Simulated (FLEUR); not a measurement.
# MnAu: exchange couplings by hand from total energies

Aim: get Heisenberg couplings of MnAu from the energies of collinear orders, with pencil and paper, and test them on an order left out of the fit.

Program: FLEUR MaX-R8.1. Level of theory: PBE; all-electron FLAPW, Dirac cores, scalar-relativistic bands. Results are calculated unless marked as measured.

## 1. The starting structure

It takes space group Pm-3m (No. 221, cubic). The conventional cell has a = 3.208 Å, b = 3.208 Å, c = 3.208 Å, α = 90.00°, β = 90.00°, γ = 90.00°. Nearest to Mn lie 8 Au at 2.78 Å. Nearest to Au lie 8 Mn at 2.78 Å. Farther neighbours are not listed.

As a file:

```xyz
2
Lattice="3.2078 0.0000 0.0000 0.0000 3.2078 0.0000 0.0000 0.0000 3.2078" Properties=species:S:1:pos:R:3 pbc="T T T"
Mn    1.6039    1.6039    1.6039
Au    0.0000    0.0000    0.0000
```

The cell comes from a database of computed structures and need not be the stable phase.

## 2. The parallel order

All energies count from this run.

inpgen writes inp.xml from crystal.txt; cutoffs, mixing, functional, smearing and local orbitals are then set in the file. The k list default-1 (kpts.xml, not shown) is a Γ-centred 8×8×8 mesh; where the ranks do not divide the number of points, some are split in two of half the weight.

inp.xml

```
<?xml version="1.0" encoding="UTF-8" standalone="no"?>
<fleurInput fleurInputVersion="0.39">
   <comment>
      MnAu
   </comment>
   <calculationSetup>
      <cutoffs Kmax="3.6" Gmax="10.8" GmaxXC="10.8" numbands="0"/>
      <scfLoop itmax="90" minDistance="0.00002" maxIterBroyd="15" imix="Anderson" alpha="0.05" precondParam="0.0" spinf="2.0" sdNocoIR="T"/>
      <coreElectrons ctail="T" frcor="F" kcrel="0" coretail_lmax="0"/>
      <xcFunctional name="pbe" relativisticCorrections="F"/>
      <magnetism jspins="2"/>
      <soc l_soc="F" theta="0.0" phi="0.0" spav="F"/>
      <expertModes spex="0" secvar="F"/>
      <geometryOptimization l_f="F" forcealpha="1.0" forcemix="BFGS" epsdisp="0.00001" epsforce="0.00001"/>
      <ldaU l_linMix="F" mixParam="0.05" spinf="1.0"/>
   </calculationSetup>
   <cell>
      <bzIntegration valenceElectrons="32.0" mode="hist" fermiSmearingEnergy="0.00110248">
         <kPointListSelection listName="default-1"/>
         <xi:include xmlns:xi="http://www.w3.org/2001/XInclude" href="kpts.xml"> </xi:include>
      </bzIntegration>
      <xi:include xmlns:xi="http://www.w3.org/2001/XInclude" href="sym.xml"> </xi:include>
      <bulkLattice scale="1.0">
         <bravaisMatrix>
            <row-1>    6.0617842262754751     0.0000000000000000     0.0000000000000000</row-1>
            <row-2>    0.0000000000000000     6.0617842262754751     0.0000000000000000</row-2>
            <row-3>    0.0000000000000000     0.0000000000000000     6.0617842262754751</row-3>
         </bravaisMatrix>
      </bulkLattice>
   </cell>
   <atomSpecies>
      <species name="Manganese 3.501" element="Mn" atomicNumber="25">
         <mtSphere radius="2.56" gridPoints="847" logIncrement="0.014"/>
         <atomicCutoffs lmax="10" lnonsphr="8"/>
         <electronConfig flipSpins="F">
            <coreConfig>(1s1/2) (2s1/2) (2p1/2) (2p3/2)</coreConfig>
            <valenceConfig>(3s1/2) (3p1/2) (3p3/2) (4s1/2) (3d3/2) (3d5/2)</valenceConfig>
            <stateOccupation state="(3d3/2)" spinUp="1.2505" spinDown="0.7495"/>
            <stateOccupation state="(3d5/2)" spinUp="3.0" spinDown="0.0"/>
         </electronConfig>
         <energyParameters s="4" p="4" d="3" f="4"/>
         <lo type="SCLO" l="0" n="3" eDeriv="0"/>
         <lo type="SCLO" l="1" n="3" eDeriv="0"/>
      </species>
      <species name="Gold (Au)" element="Au" atomicNumber="79">
         <mtSphere radius="2.56" gridPoints="847" logIncrement="0.016"/>
         <atomicCutoffs lmax="10" lnonsphr="8"/>
         <electronConfig flipSpins="F">
            <coreConfig>(1s1/2) (2s1/2) (2p1/2) (2p3/2) (3s1/2) (3p1/2) (3p3/2) (4s1/2) (3d3/2) (3d5/2) (4p1/2) (4p3/2) (5s1/2) (4d3/2) (4d5/2) (4f5/2) (4f7/2)</coreConfig>
            <valenceConfig>(5p1/2) (5p3/2) (6s1/2) (5d3/2) (5d5/2)</valenceConfig>
            <stateOccupation state="(6s1/2)" spinUp="0.500000" spinDown="0.500000"/>
         </electronConfig>
         <energyParameters s="6" p="6" d="5" f="5"/>
         <lo type="SCLO" l="1" n="5" eDeriv="0"/>
      </species>
   </atomSpecies>
   <atomGroups>
      <atomGroup species="Manganese 3.501">
         <relPos label="                   1">1.000/2.000 1.000/2.000 1.000/2.000</relPos>
         <force calculate="T" relaxXYZ="TTT"/>
      </atomGroup>
      <atomGroup species="Gold (Au)">
         <relPos label="                   2">.0000000000 .0000000000 .0000000000</relPos>
         <force calculate="T" relaxXYZ="TTT"/>
      </atomGroup>
   </atomGroups>
   <output dos="F" band="F" slice="F">
      <bandDOS minEnergy="-.5*Htr" maxEnergy="0.5*Htr" sigma="0.015" storeEVData="T"/>
      <plotting iplot="0" polar="F">
         <plot TwoD="T" vec1="  1.0  0.0  0.0" vec2="  0.0  1.0  0.0" vec3="  0.0  0.0  1.0" zero="  0.0  0.0  0.0" file="plot"/>
      </plotting>
      <moessbauerParams electricFieldGradient="F" isomerShift="F" coreHyperfine="F" valenceHyperfine="F"/>
   </output>
</fleurInput>
```

crystal.txt

```
MnAu
&input film=F cartesian=F /
3.20775807000  0.00000000000  0.00000000000
0.00000000000  3.20775807000  0.00000000000
0.00000000000  0.00000000000  3.20775807000
1.8897261246
1.0 1.0 1.0

2
25 0.50000000000  0.50000000000  0.50000000000 : 3.501
79 0.00000000000  0.00000000000  0.00000000000

&kpt div1=8 div2=8 div3=8 gamma=T /
```

Launch:

```console
OMP_NUM_THREADS=1 inpgen -f crystal.txt > inpgen.log  # inp.xml is then edited as shown
OMP_NUM_THREADS=1 mpirun -n 4 fleur_MPI > fleur.log
```

Output:

```text
Welcome to FLEUR        (www.flapw.de)
      MaX-Release 8.1          (www.max-centre.eu)

 ========== k-point set info ==========
 Selected k-point list: default-1
 k-point list type: mesh
 0 x 0 x 0
 Number of k points: 36

 [... set-up left out ...]
 Iteration:     1   Distance:      23.97242834 me/bohr^3
 Iteration:     2   Distance:      15.62832250 me/bohr^3
 Iteration:     3   Distance:       9.11061907 me/bohr^3
 Iteration:     4   Distance:       7.16268965 me/bohr^3
 Iteration:     5   Distance:       6.01581252 me/bohr^3
[...]
<sumOfEigenvalues value="   -12387.2403149495">
               <coreElectrons value="-12366.5494632634"/>
               <valenceElectrons value="-20.6908516861"/>
            </sumOfEigenvalues>
         [... left out ...]
            <freeEnergy value="-20206.5801908258"/>
            <extrapolationTo0K value="-20206.5801104753"/>
         </totalEnergy>
         <densityConvergence units="me/bohr^3">
            <chargeDensity spin="1" distance="0.0000010654"/>
            <chargeDensity spin="2" distance="0.0000011320"/>
            <overallChargeDensity distance="0.0000017303"/>
            <spinDensity distance="0.0000013561"/>
         </densityConvergence>
      </iteration>
```

Run time: 16 s. Hardware: 4 MPI ranks of Intel Xeon Platinum 8488C (Sapphire Rapids), shared host; peak memory 0.26 GiB.

Spin moment in the muffin-tin sphere by atom:

```csv
atom,spin moment in the muffin-tin sphere (μB)
Mn1,3.96
Au2,0.07
```

Numbers from this step:

```
free energy                                                       : -549849.0583 eV
program's band gap on this mesh (in a metal only a level spacing) : 0.003383 eV
magnetization                                                     : 4.063 μB
final state                                                       : ferromagnetic
```

After 25 cycles the largest moment stands at 3.96 μB.

## 3. The orders used for the fit

The other orders were run with the same settings, on meshes that hold the same points. Free energies are divided by the number of Mn atoms; q is in fractions of the reciprocal vectors of the first run's cell.

```csv
order,atoms,mesh,free energy (eV),eV per Mn,largest moment (μB)
F +,2,8×8×8,-549849.0583,-549849.0583,3.96
"AF q=(1/2,1/2,1/2) +-",4,4×8×8,-1099698.2908,-549849.1454,4.00
"AF q=(0,0,1/2) +-",4,8×8×4,-1099698.3265,-549849.1632,4.00
```

## 4. Counting neighbours

With E = −Σ J e_i·e_j over ordered pairs of unit vectors, turning a neighbour from parallel to opposed costs 2J a Mn atom. So an order lies 2 Σ n J over the parallel one, n being the opposed neighbours in each shell.

```csv
shell,distance (Å),neighbours,"opposed in AF q=(1/2,1/2,1/2) +-","opposed in AF q=(0,0,1/2) +-","opposed in AF q=(0,1/2,1/2) +-"
J1,3.21,6,6,2,4
J2,4.54,12,0,8,8
J3,5.56,8,8,8,0
```

Only J1 and J2 are kept.

## 5. Solving

```
2 × 6 × J1 = -87.1 meV    (AF q=(1/2,1/2,1/2) +-)
2 × 2 × J1 + 2 × 8 × J2 = -104.9 meV    (AF q=(0,0,1/2) +-)
J1 = -7.26 meV
J2 = -4.74 meV
```

## 6. The test

The couplings now give the orders that were left out:

```
2 × 4 × (-7.26) + 2 × 8 × (-4.74) = -133.9 meV    (AF q=(0,1/2,1/2) +-)
```

The runs themselves:

```csv
order,atoms,mesh,free energy (eV),eV per Mn,largest moment (μB),over the parallel order (meV),foretold (meV)
"AF q=(0,1/2,1/2) +-",4,8×4×8,-1099697.9516,-549848.9758,3.99,+82.5,-133.9
```

## 7. Results

```yaml
j1_mn_mn_at_3p21_a: -7.26 meV
j2_mn_mn_at_4p54_a: -4.74 meV
largest_miss_on_the_orders_left_out: 216 meV
```

**Reading.** The model misses the order left out by 216 meV, 206 % of the largest distance from the parallel order, so it fails: these couplings alone don't describe the crystal. The largest moments of the orders differ by 0.98 % of the greatest. Shells that were dropped are folded into the couplings or show in the miss.

[Logs and program files are shortened in this print: banners, set-up blocks, solver, clock and traceback lines can be left out without a mark of their own.]

[Logs are printed without paths, hosts, clocks, repeated set-up lines and the standing remarks that a program may print on its own settings, such as how far it seeks lower states.]

[Hosts, paths, dates, database ids (printed as entryN), source tags and the programs' standing remarks are cut or masked in the printed files.]

[Where a cell is said to come from a database of computed structures, the database is the Materials Project.]
